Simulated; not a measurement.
```xyz
2
Lattice="3.286 0.000 0.000 0.000 3.286 0.000 0.000 0.000 3.286" Properties=species:S:1:pos:R:3 pbc="T T T" subject="InPd (Pm-3m): thermal expansion under pressure" method="DFT PBE, scalar-relativistic, plane waves, PAW" program="unnamed code" settings_of_one_run="cutoff 487.2 eV, 16×16×16 k-mesh, Methfessel-Paxton occupations, smearing width 0.2 eV, search for lower states off, highest temperature 650 K, 4×4×4 q-mesh, PAW set soft 2" cost="7 runs, 74 min in all on 8 threads of Arm Neoverse V1, shared host (the runs of this entry)" notes="The program’s warnings: thermal expansion settings." settings_of_these_figures="PBE, 487.2 eV, k 16×16×16, q 4×4×4, 2 GPa" volume_expansion_coefficient_at_298_k="65.33 1e-6/K" c_p_at_298_k="26.19 J/mol-atom/K" entropy_at_298_k="47.02 J/mol-atom/K" isothermal_bulk_modulus_at_298_k="107.0 GPa" grueneisen_parameter_at_298_k="3.080" volume_at_298_k="18.07 Å³/atom" principal_linear_expansion_coefficients_at_298_k="21.78, 21.78, 21.78 1e-6/K"
In    0.000    0.000    0.000
Pd    1.643    1.643    1.643
```

[Logs are printed without paths, hosts, clocks, repeated set-up lines and the standing remarks that a program may print on its own settings, such as how far it seeks lower states.]

[Hosts, paths, dates, database ids (printed as entryN), source tags and the programs' standing remarks are cut or masked in the printed files.]

[A step with changed settings may run another functional than the one named; its input shows which.]
